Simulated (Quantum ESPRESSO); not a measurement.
Computed results, one entry a study.

## Dielectric function and optical constants of PbF2 (Fluorocronite)

The structure is cubic, space group Fm-3m (No. 225). Conventional cell: a = 5.927 Å, b = 5.927 Å, c = 5.927 Å, α = 90.00°, β = 90.00°, γ = 90.00°. Nearest to Pb lie 8 F at 2.57 Å. Nearest to F lie 4 Pb at 2.57 Å. Farther neighbours and most contacts between anions are not listed.

```
Pb F
1.0
     0.00000    2.96366    2.96366
     2.96366    0.00000    2.96366
     2.96366    2.96366    0.00000
Pb F
1 2
Direct
  0.00000 0.00000 0.00000
  0.75000 0.75000 0.75000
  0.25000 0.25000 0.25000
```

```
method                                                                                                             : DFT, PBE, plane waves with norm-conserving potentials (PseudoDojo), scalar-relativistic, independent-particle optical response without local fields and without the non-local commutator (and 2 further levels or steps)
program                                                                                                            : Quantum ESPRESSO 7.5
settings of one run                                                                                                : response mesh 9×9×9, line width 0.2 eV, cutoff 90 Ry
cost                                                                                                               : 4 runs, 6.2 min in all on 4 MPI ranks of Arm Neoverse V2, shared host (the runs of this entry)
notes                                                                                                              : The database entry behind the starting cell differs from later determinations by our own check (0.1 to 0.3 % short, probably kX units). Excitons and phonon-assisted transitions are missing, and so are local fields; PBE gaps are as a rule too small, which pulls the onset down and ε∞ up, while the missing spin-orbit coupling works the other way with such heavy atoms. epsilon.x leaves out the commutator of the non-local potential, so its intensities are off, as a rule too high.
electronic dielectric constant ε∞, mean over x, y and z (by symmetry where fewer were run) (independent particles) : 3.47
main peak of Im epsilon, first axis                                                                                : 5.37 eV
centre of weight of the strongest loss peak in the window, first axis                                              : 11.5 eV
```

At this level (PBE, independent particles) PbF2 has ε∞ = 3.47 and n = 1.87 at 1550 nm, and Im ε peaks at 5.4 eV. Distinct maxima of Im ε, read by a parabola through the highest points, lie at 5.37 eV (7.3), 5.64 eV (5.6), 6.36 eV (4.9) and 6.89 eV (6.6).

[Machine, clock, banner and «Message from routine» lines are left out of the logs.]

[Logs are printed without paths, hosts, clocks, repeated set-up lines and the standing remarks that a program may print on its own settings, such as how far it seeks lower states.]

[Hosts, paths, dates, database ids (printed as entryN), source tags and the programs' standing remarks are cut or masked in the printed files.]
